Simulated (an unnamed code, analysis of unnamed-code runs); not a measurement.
## Charge state 0 of N-V-N in C (Fd-3m)

How does the lattice of C (Fd-3m) respond to N-V-N at charge 0, and which states lie at the filling edge? The model is a cell of 64 host atoms with 1 site emptied and 2 N put on sites of the host.

Program: the unnamed code. Level of theory: plane-wave PAW DFT, r2SCAN; relaxation and single points of a defect supercell. Results are calculated unless marked as measured.

This is a report of a sequence of runs, with most program output left out.

### Step 1. Starting point

The cell holds 63 atoms: 61 C and 2 N. Its edges and angles: a = 7.121 Å, b = 7.121 Å, c = 7.121 Å, α = 90.0°, β = 90.0°, γ = 90.0°. It derives from C (space group Fd-3m). Nearest the centre at fractional (0.500, 0.500, 0.500): N23 at 1.54 Å, C38 at 1.54 Å, C60 at 1.54 Å, N16 at 1.54 Å, C28 at 2.52 Å, C27 at 2.52 Å, C19 at 2.52 Å, C12 at 2.52 Å.

Screening for the image-charge correction: ε∞ = 5.87, ε0 = 5.87, from a response run on this crystal (DFPT, PBEsol) at that run's own cell.

The cell's shortest repeat is 7.1 Å.

### Step 2. Relaxing the atoms, r2SCAN

Each atom starts 0.05 Å or so off its site in a random direction: a symmetric start keeps its symmetry, and would miss off-centre moves and Jahn–Teller distortions. Forces are taken at the zone centre alone.

Input file q0.relax_smeared/input.yaml:

```yaml
crystal:
  lattice:
    - [7.1205178, 0.0, 0.0]
    - [0.0, 7.1205178, 0.0]
    - [0.0, 0.0, 7.1205178]
  atoms:
    - { symbol: C, position: [0.0, 0.0, 0.0] }
    - { symbol: C, position: [0.0, 0.25, 0.25] }
    - { symbol: C, position: [0.25, 0.0, 0.25] }
    - { symbol: C, position: [0.25, 0.25, 0.0] }
    - { symbol: C, position: [0.125, 0.125, 0.125] }
    - { symbol: C, position: [0.125, 0.375, 0.375] }
    - { symbol: C, position: [0.375, 0.125, 0.375] }
    - { symbol: C, position: [0.375, 0.375, 0.125] }
    - { symbol: C, position: [0.0, 0.0, 0.5] }
    - { symbol: C, position: [0.0, 0.25, 0.75] }
    - { symbol: C, position: [0.25, 0.0, 0.75] }
    - { symbol: C, position: [0.25, 0.25, 0.5] }
    - { symbol: C, position: [0.125, 0.125, 0.625] }
    - { symbol: C, position: [0.125, 0.375, 0.875] }
    - { symbol: C, position: [0.375, 0.125, 0.875] }
    - { symbol: "N", position: [0.375, 0.375, 0.625] }
    - { symbol: C, position: [0.0, 0.5, 0.0] }
    - { symbol: C, position: [0.0, 0.75, 0.25] }
    - { symbol: C, position: [0.25, 0.5, 0.25] }
    - { symbol: C, position: [0.25, 0.75, 0.0] }
    - { symbol: C, position: [0.125, 0.625, 0.125] }
    - { symbol: C, position: [0.125, 0.875, 0.375] }
    - { symbol: "N", position: [0.375, 0.625, 0.375] }
    - { symbol: C, position: [0.375, 0.875, 0.125] }
    - { symbol: C, position: [0.0, 0.5, 0.5] }
    - { symbol: C, position: [0.0, 0.75, 0.75] }
    - { symbol: C, position: [0.25, 0.5, 0.75] }
    - { symbol: C, position: [0.25, 0.75, 0.5] }
    - { symbol: C, position: [0.125, 0.625, 0.625] }
    - { symbol: C, position: [0.125, 0.875, 0.875] }
    - { symbol: C, position: [0.375, 0.625, 0.875] }
    - { symbol: C, position: [0.375, 0.875, 0.625] }
    - { symbol: C, position: [0.5, 0.0, 0.0] }
    - { symbol: C, position: [0.5, 0.25, 0.25] }
    - { symbol: C, position: [0.75, 0.0, 0.25] }
    - { symbol: C, position: [0.75, 0.25, 0.0] }
    - { symbol: C, position: [0.625, 0.125, 0.125] }
    - { symbol: C, position: [0.625, 0.375, 0.375] }
    - { symbol: C, position: [0.875, 0.125, 0.375] }
    - { symbol: C, position: [0.875, 0.375, 0.125] }
    - { symbol: C, position: [0.5, 0.0, 0.5] }
    - { symbol: C, position: [0.5, 0.25, 0.75] }
    - { symbol: C, position: [0.75, 0.0, 0.75] }
    - { symbol: C, position: [0.75, 0.25, 0.5] }
    - { symbol: C, position: [0.625, 0.125, 0.625] }
    - { symbol: C, position: [0.625, 0.375, 0.875] }
    - { symbol: C, position: [0.875, 0.125, 0.875] }
    - { symbol: C, position: [0.875, 0.375, 0.625] }
    - { symbol: C, position: [0.5, 0.5, 0.0] }
    - { symbol: C, position: [0.5, 0.75, 0.25] }
    - { symbol: C, position: [0.75, 0.5, 0.25] }
    - { symbol: C, position: [0.75, 0.75, 0.0] }
    - { symbol: C, position: [0.625, 0.625, 0.125] }
    - { symbol: C, position: [0.625, 0.875, 0.375] }
    - { symbol: C, position: [0.875, 0.625, 0.375] }
    - { symbol: C, position: [0.875, 0.875, 0.125] }
    - { symbol: C, position: [0.5, 0.75, 0.75] }
    - { symbol: C, position: [0.75, 0.5, 0.75] }
    - { symbol: C, position: [0.75, 0.75, 0.5] }
    - { symbol: C, position: [0.625, 0.625, 0.625] }
    - { symbol: C, position: [0.625, 0.875, 0.875] }
    - { symbol: C, position: [0.875, 0.625, 0.875] }
    - { symbol: C, position: [0.875, 0.875, 0.625] }
  host:
    repeats: [2, 2, 2]
    atoms:
      - { symbol: C, position: [0.0, 0.0, 0.0] }
      - { symbol: C, position: [0.0, 0.5, 0.5] }
      # ... 6 more atoms of the perfect host
basis:
  ecutwfc: 500
  xc_grid: 2
hamiltonian:
  xc: r2scan
kpoints:
  mp_grid: { grid: [1, 1, 1] }
scf:
  occupations: { method: fermi_dirac, width: 0.01 }
  max_iter: 80
output:
  forces: true
  charged_corrections:
    epsilon: 5.87
    static_epsilon: 5.87
    defect_position: [0.5, 0.5, 0.5]
relax:
  f_tol: 0.01
  max_steps: 80
  random_displacement: { amplitude: 0.05, seed: 5789 }
checkpoint:
  write: "../q0.relax_smeared.run"
  compress: false
  write_wavefunctions: true
  write_every: 100000
```

On the command line:

```bash
dft run input.yaml --threads 4 --pin off --max-ram 8478MiB --backend cpu --events-out ev --progress --plain --runs-dir out
```

It took 54 s on 4 threads of Arm Neoverse V2, shared host; peak memory 0.64 GiB.

The steps of the relaxation:

```
step  energy less that of the first step (eV)  largest force component (eV/Å)
   1                                   0.0000                          3.1609
   2                                  -3.8378                          1.9081
   3                                  -4.6385                          0.9013
   4                                  -4.7046                          0.3187
   5                                  -4.7192                          0.0501
   6                                  -4.7196                          0.0203
   7                                  -4.7196                          0.0032
```

The atoms that moved most (Å, from the sites as typed, ahead of the random displacement, the mean shift of all atoms taken out):

```csv
atom,dx,dy,dz,length
N16,-0.083,-0.087,0.087,0.148
N23,-0.083,0.087,-0.087,0.148
C60,0.101,0.026,0.026,0.107
C38,0.101,-0.026,-0.026,0.107
C57,-0.002,-0.053,-0.053,0.075
C34,-0.002,0.053,0.053,0.075
C27,-0.001,-0.045,-0.003,0.045
C19,-0.001,0.045,0.003,0.045
```

The largest force component ends at 0.0032 eV/Å, within the tolerance of 0.01 eV/Å. The energy fell by 4.72 eV, counted from the randomly displaced start.

Neighbours of the ideal centre at the end:

```csv
atom,distance (Å)
C60,1.631
C38,1.631
N23,1.687
N16,1.693
C57,2.442
C34,2.442
C59,2.504
C51,2.504
C58,2.508
C44,2.508
C28,2.515
C50,2.515
C19,2.515
C27,2.518
C12,2.518
C42,2.522
```

### Step 3. Single point on the relaxed structure

The relaxed structure is kept and the sampling changed to a 2×2×2 shifted mesh. This run also reports how far each state near the gap is spread.

The sampling is now a 2×2×2 shifted mesh.

Input file q0.point/input.yaml:

```yaml
crystal:
  checkpoint: "../q0.relax_smeared.run"
  host: checkpoint
basis:
  ecutwfc: 500
  xc_grid: 2
hamiltonian:
  xc: r2scan
kpoints:
  mp_grid: { grid: [2, 2, 2], shift: [0.5, 0.5, 0.5] }
scf:
  occupations: { method: fermi_dirac, width: 0.01 }
  max_iter: 80
output:
  forces: true
  eigenvalues: true
  charged_corrections:
    epsilon: 5.87
    static_epsilon: 5.87
    defect_position: [0.5, 0.5, 0.5]
  eigenstates: { localisation: true }
  populations: true
  band_densities: [{ bands: [v1, v1] }, { bands: [c1, c1] }]
  write_density: true
  write_potential: true
  volumetric_format: npy
  elf: true
checkpoint:
  read: "../q0.relax_smeared.run"
  write: "../q0.point.run"
  compress: false
  write_wavefunctions: false
  write_every: 100000
```

The job ended after 26 s (4 threads; peak memory 1.2 GiB; 75 s of CPU time).

Under r2SCAN at a 2×2×2 shifted mesh the largest force component on this structure is 0.37 eV/Å, so it isn't at rest in these settings.

From eigenstates.tsv, first k-point; energies on the run's zero. The participation number counts the atoms that a state is spread over, of 63; bands count from 0.

```csv
spin,band,energy (eV),occupation,participation,largest share on,share
both,121,10.948,2.00,54.7,C48,0.02
both,122,11.248,2.00,19.1,N16,0.14
both,123,11.728,2.00,45.9,N16,0.06
both,124,11.989,2.00,52.9,C38,0.04
both,125,13.133,2.00,9.5,N16,0.22
both,126,13.713,2.00,8.2,C60,0.30
both,127,14.774,0.00,5.5,C38,0.36
both,128,18.241,0.00,52.5,C26,0.03
both,129,18.248,0.00,58.2,C43,0.02
both,130,18.380,0.00,54.6,C1,0.03
both,131,18.586,0.00,58.9,C29,0.03
```

Under r2SCAN at the first k-point of a 2×2×2 shifted mesh, the highest filled state is spread over 8 of 63 atoms, and the lowest empty one, 1.06 eV above it, is spread over 6 of 63 atoms.

Löwdin populations of the atoms near the centre, and their excess over far atoms of the same element, which can also hold differences between inequivalent host sites (the log counts sites from 0):

```
atom  distance from the centre (Å)  electrons  excess
 C60                          1.63      4.026   0.039
 C38                          1.63      4.026   0.039
 N23                          1.69      5.222       -
 N16                          1.69      5.222       -
 C57                          2.44      3.977  -0.009
 C34                          2.44      3.977  -0.009
 C59                          2.50      3.973  -0.013
 C51                          2.50      3.973  -0.013
```

Smooth density of the highest filled band in the ac plane at fractional y = 0.500, through the centre, with atoms of C within 0.45 Å of it.

Ten steps, logarithmic in the rise over the least value, from '_' (0.00 × 1e-2 Å⁻³) to '@' (9.56 × 1e-2 Å⁻³), each cell a mean:
```
**++--::..______........______....::==**
====----::____....____......__::====--==
::::--====....::..____..::::..==****==::
..::==++++::--::..______::--::**##**==::
__..--==++====::________..==****##++==::
____......==--..::..::==----**++::::::..
________....::====::==####**----..______
__________..==**++::**%%@@%%++..________
__________::++**++::**@@@@@@##--________
__________--++++==..**@@@@@@##==..______
__________--++**++..**@@@@@@##==________
__________::++**++::**%%@@@@**::________
________....--++++::++##%%##==....______
______....--::::--..--++++==++==......__
__..::--==++==..____......==**++++==--..
..::==++++----::________::====**##**==::
..::==++==::::::..____..::--..++****==::
----------__......____......__--++++----
++==--::..____......__....____..::::--++
**++--..________........__________::++**
```
Columns run along a (7.1 Å), rows up along c (7.1 Å). Atoms in or near the plane, at fractional coordinates: C at (0.00, 0.00), C at (0.25, 0.25), C at (0.00, 0.50), C at (0.25, 0.75), C at (0.50, 0.00), C at (0.75, 0.25), C at (0.75, 0.75).

Smooth density of the lowest empty band in the ac plane at fractional y = 0.500, through the centre, with atoms of C within 0.45 Å of it.

Ten steps, logarithmic in the rise over the least value, from '_' (0.00 × 1e-2 Å⁻³) to '@' (9.62 × 1e-2 Å⁻³), each cell a mean:
```
++==::..______________________..::..--++
----::..__........______..____--====::::
..::............______..::..__==****==..
______..--::____________..::..++****==..
______::----..____..::::....::====--::__
______....--::__..==++****==::--::..____
________........--++##%%@@%%==::----::__
____....______..--++##@@@@@@**....::::..
____..________..::==**%%%%%%++..__....__
__________________..::--====::__________
______________....--++**##**==..________
____....______..--++##@@@@%%**....::..__
____....__..__..--++##@@@@%%++..::--::..
________..::..__::==**####**::----::..__
______..::--::__..::====--::::--::....__
______::--::________..__..::..++**++--..
........::::....________::::__==****==..
----::............____......__==++++--..
====--..______..______________::--::::==
++==::..______________________..__..==++
```
Columns run along a (7.1 Å), rows up along c (7.1 Å). Atoms in or near the plane, at fractional coordinates: C at (0.00, 0.00), C at (0.25, 0.25), C at (0.00, 0.50), C at (0.25, 0.75), C at (0.50, 0.00), C at (0.75, 0.25), C at (0.75, 0.75).

Electrostatic potential energy in the ac plane at fractional y = 0.500, through the centre, with atoms of C within 0.45 Å of it. With pseudopotentials it is smooth inside the atoms' cores, unlike the true potential.

Ten even steps from '_' (-58 eV) to '@' (18 eV), each cell a mean:
```
..==%%@@@@@@@@%%##::..==%%@@@@@@@@%%##::
**##%%@@@@@@@@%%%%##**##%%@@@@@@@@%%%%##
@@@@%%%%%%%%%%%%%%%%%%%%%%%%%%%%%%%%%%@@
@@@@@@##==--**%%@@@@@@@@@@%%++--**%%@@@@
@@@@@@**..__--%%@@@@@@@@@@**..__--%%@@@@
@@@@%%##::..==%%@@@@@@@@@@##::..==%%@@@@
@@@@%%%%##**%%@@@@@@@@@@@@%%##**##%%@@@@
%%%%%%%%%%@@@@@@@@@@@@@@@@@@@@@@@@%%%%%%
--**%%@@@@@@@@@@@@@@@@@@@@@@@@@@@@@@##==
__--%%@@@@@@@@@@@@@@@@@@@@@@@@@@@@@@**..
..==%%@@@@@@@@@@@@@@@@@@@@@@@@@@@@@@##::
**##%%%%@@@@@@@@@@@@@@@@@@@@@@@@@@%%%%##
@@%%%%%%%%%%%%@@@@@@@@@@@@%%%%%%%%%%%%@@
@@@@%%##==--**%%@@@@@@@@@@##==--**%%@@@@
@@@@%%**..__--%%@@@@@@@@@@**..__--%%@@@@
@@@@@@##::..==%%@@@@@@@@@@##::..++%%@@@@
@@@@%%%%##**##%%%%@@@@@@%%%%##**%%%%@@@@
%%%%%%%%@@@@%%%%%%%%%%%%%%%%@@@@@@%%%%%%
--**%%@@@@@@@@%%##==--**%%@@@@@@@@%%##==
__--%%@@@@@@@@%%**..__--%%@@@@@@@@%%**..
```
Columns run along a (7.1 Å; values clipped at the 3rd and 97th percentile), rows up along c (7.1 Å). Atoms in or near the plane, at fractional coordinates: C at (0.00, 0.00), C at (0.25, 0.25), C at (0.00, 0.50), C at (0.25, 0.75), C at (0.50, 0.00), C at (0.75, 0.25), C at (0.75, 0.75).

### Step 4. A variation

The first relaxation is repeated from undisplaced atoms, with a change in its input.

Input file q0.try0/input.yaml:

```yaml
crystal:
  lattice:
    - [7.1205178, 0.0, 0.0]
    - [0.0, 7.1205178, 0.0]
    - [0.0, 0.0, 7.1205178]
  atoms:
    - { symbol: C, position: [0.0, 0.0, 0.0] }
    - { symbol: C, position: [0.0, 0.25, 0.25] }
    - { symbol: C, position: [0.25, 0.0, 0.25] }
    - { symbol: C, position: [0.25, 0.25, 0.0] }
    - { symbol: C, position: [0.125, 0.125, 0.125] }
    - { symbol: C, position: [0.125, 0.375, 0.375] }
    - { symbol: C, position: [0.375, 0.125, 0.375] }
    - { symbol: C, position: [0.375, 0.375, 0.125] }
    - { symbol: C, position: [0.0, 0.0, 0.5] }
    - { symbol: C, position: [0.0, 0.25, 0.75] }
    - { symbol: C, position: [0.25, 0.0, 0.75] }
    - { symbol: C, position: [0.25, 0.25, 0.5] }
    - { symbol: C, position: [0.125, 0.125, 0.625] }
    - { symbol: C, position: [0.125, 0.375, 0.875] }
    - { symbol: C, position: [0.375, 0.125, 0.875] }
    - { symbol: "N", position: [0.375, 0.375, 0.625] }
    - { symbol: C, position: [0.0, 0.5, 0.0] }
    - { symbol: C, position: [0.0, 0.75, 0.25] }
    - { symbol: C, position: [0.25, 0.5, 0.25] }
    - { symbol: C, position: [0.25, 0.75, 0.0] }
    - { symbol: C, position: [0.125, 0.625, 0.125] }
    - { symbol: C, position: [0.125, 0.875, 0.375] }
    - { symbol: "N", position: [0.375, 0.625, 0.375] }
    - { symbol: C, position: [0.375, 0.875, 0.125] }
    - { symbol: C, position: [0.0, 0.5, 0.5] }
    - { symbol: C, position: [0.0, 0.75, 0.75] }
    - { symbol: C, position: [0.25, 0.5, 0.75] }
    - { symbol: C, position: [0.25, 0.75, 0.5] }
    - { symbol: C, position: [0.125, 0.625, 0.625] }
    - { symbol: C, position: [0.125, 0.875, 0.875] }
    - { symbol: C, position: [0.375, 0.625, 0.875] }
    - { symbol: C, position: [0.375, 0.875, 0.625] }
[... 25 lines left out ...]
    - { symbol: C, position: [0.75, 0.5, 0.75] }
    - { symbol: C, position: [0.75, 0.75, 0.5] }
    - { symbol: C, position: [0.625, 0.625, 0.625] }
    - { symbol: C, position: [0.625, 0.875, 0.875] }
    - { symbol: C, position: [0.875, 0.625, 0.875] }
    - { symbol: C, position: [0.875, 0.875, 0.625] }
  host:
    repeats: [2, 2, 2]
    atoms:
      - { symbol: C, position: [0.0, 0.0, 0.0] }
      - { symbol: C, position: [0.0, 0.5, 0.5] }
      # ... 6 more atoms of the perfect host
basis:
  ecutwfc: 500
  xc_grid: 2
hamiltonian:
  xc: r2scan
kpoints:
  mp_grid: { grid: [1, 1, 1] }
scf:
  occupations: { method: fermi_dirac, width: 0.01 }
  max_iter: 80
output:
  forces: true
  charged_corrections:
    epsilon: 5.87
    static_epsilon: 5.87
    defect_position: [0.5, 0.5, 0.5]
relax:
  f_tol: 0.01
  max_steps: 40
  escape_saddle: false
```

Elapsed: 34 s, on 4 threads; peak memory 0.6 GiB.

The change under test: symmetric start. Keys that steer the run, such as step limits, occupations and the start, can differ too, as the input shows.

Relaxation path:

```
step  energy less that of the first step (eV)  largest force component (eV/Å)
   1                                   0.0000                          3.4829
   2                                  -0.9869                          0.9365
   3                                  -1.2310                          0.2843
   4                                  -1.2631                          0.1065
   5                                  -1.2646                          0.0432
   6                                  -1.2650                          0.0106
   7                                  -1.2650                          0.0027
```

Forces are held to the 4 operations that the run works with; a distortion that breaks them can't arise in this run.

The atoms that moved most (Å):

```csv
atom,dx,dy,dz,length
N16,-0.083,-0.087,0.087,0.148
N23,-0.083,0.087,-0.087,0.148
C38,0.101,-0.026,-0.026,0.107
C60,0.101,0.026,0.026,0.107
C34,-0.002,0.053,0.053,0.076
C57,-0.002,-0.053,-0.053,0.076
C19,-0.001,0.045,0.003,0.045
C12,-0.001,0.003,0.045,0.045
```

With the change (symmetric start) the relaxation ends 0.000 eV above the first, level with it.

### Step 5. What came out

```
charge                                                                 : 0
total moment                                                           : none, the run has no spin polarisation
energy gained in the first finished relaxation of this state as set up : 4.72 eV, from the randomly displaced start
largest displacement from the ideal sites                              : 0.15 Å
atoms nearest to the centre                                            : C 1.63, C 1.63, N 1.69, N 1.69, C 2.44, C 2.44 Å
highest filled state at the first k-point                              : spread over 8 of 63 atoms
lowest empty state at the first k-point                                : 1.06 eV above it, spread over 6 of 63 atoms
```

At charge 0 the cell relaxes by 4.72 eV from its start (a figure that depends in part on that start) in its first finished relaxation; after the last one (r2SCAN) atoms stand up to 0.15 Å from the ideal sites; at the first k-point the highest filled state is spread over 8 of 63 atoms and the lowest empty one lies 1.06 eV above it. place-levels (r2SCAN) holds charge 0 at 0 μB, and puts (0/−1) at 2.27 eV above the valence top, with a gap of 4.36 eV. The energy fell by 4.720 eV from the randomly displaced start; against the sites as typed, N16 ends farthest off, by 0.15 Å, once the mean shift is taken out. With the change (symmetric start) the relaxation ends 0.000 eV above the first, level with it. Keep in mind: the images are only 7.1 Å apart; r2SCAN makes the gap too small and tends to spread out bound carriers; force components of up to 0.37 eV/Å remain in a run at the final settings.

[Logs are printed without paths, hosts, clocks, repeated set-up lines and the standing remarks that a program may print on its own settings, such as how far it seeks lower states.]

[Hosts, paths, dates, database ids (printed as entryN), source tags and the programs' standing remarks are cut or masked in the printed files.]

[A defect's name tells the site on which it was built; relaxed atoms can leave that site.]

[For some hosts the program warned that the k-mesh of the response run may be too coarse for force constants and the static dielectric constant; such warnings are not shown here.]
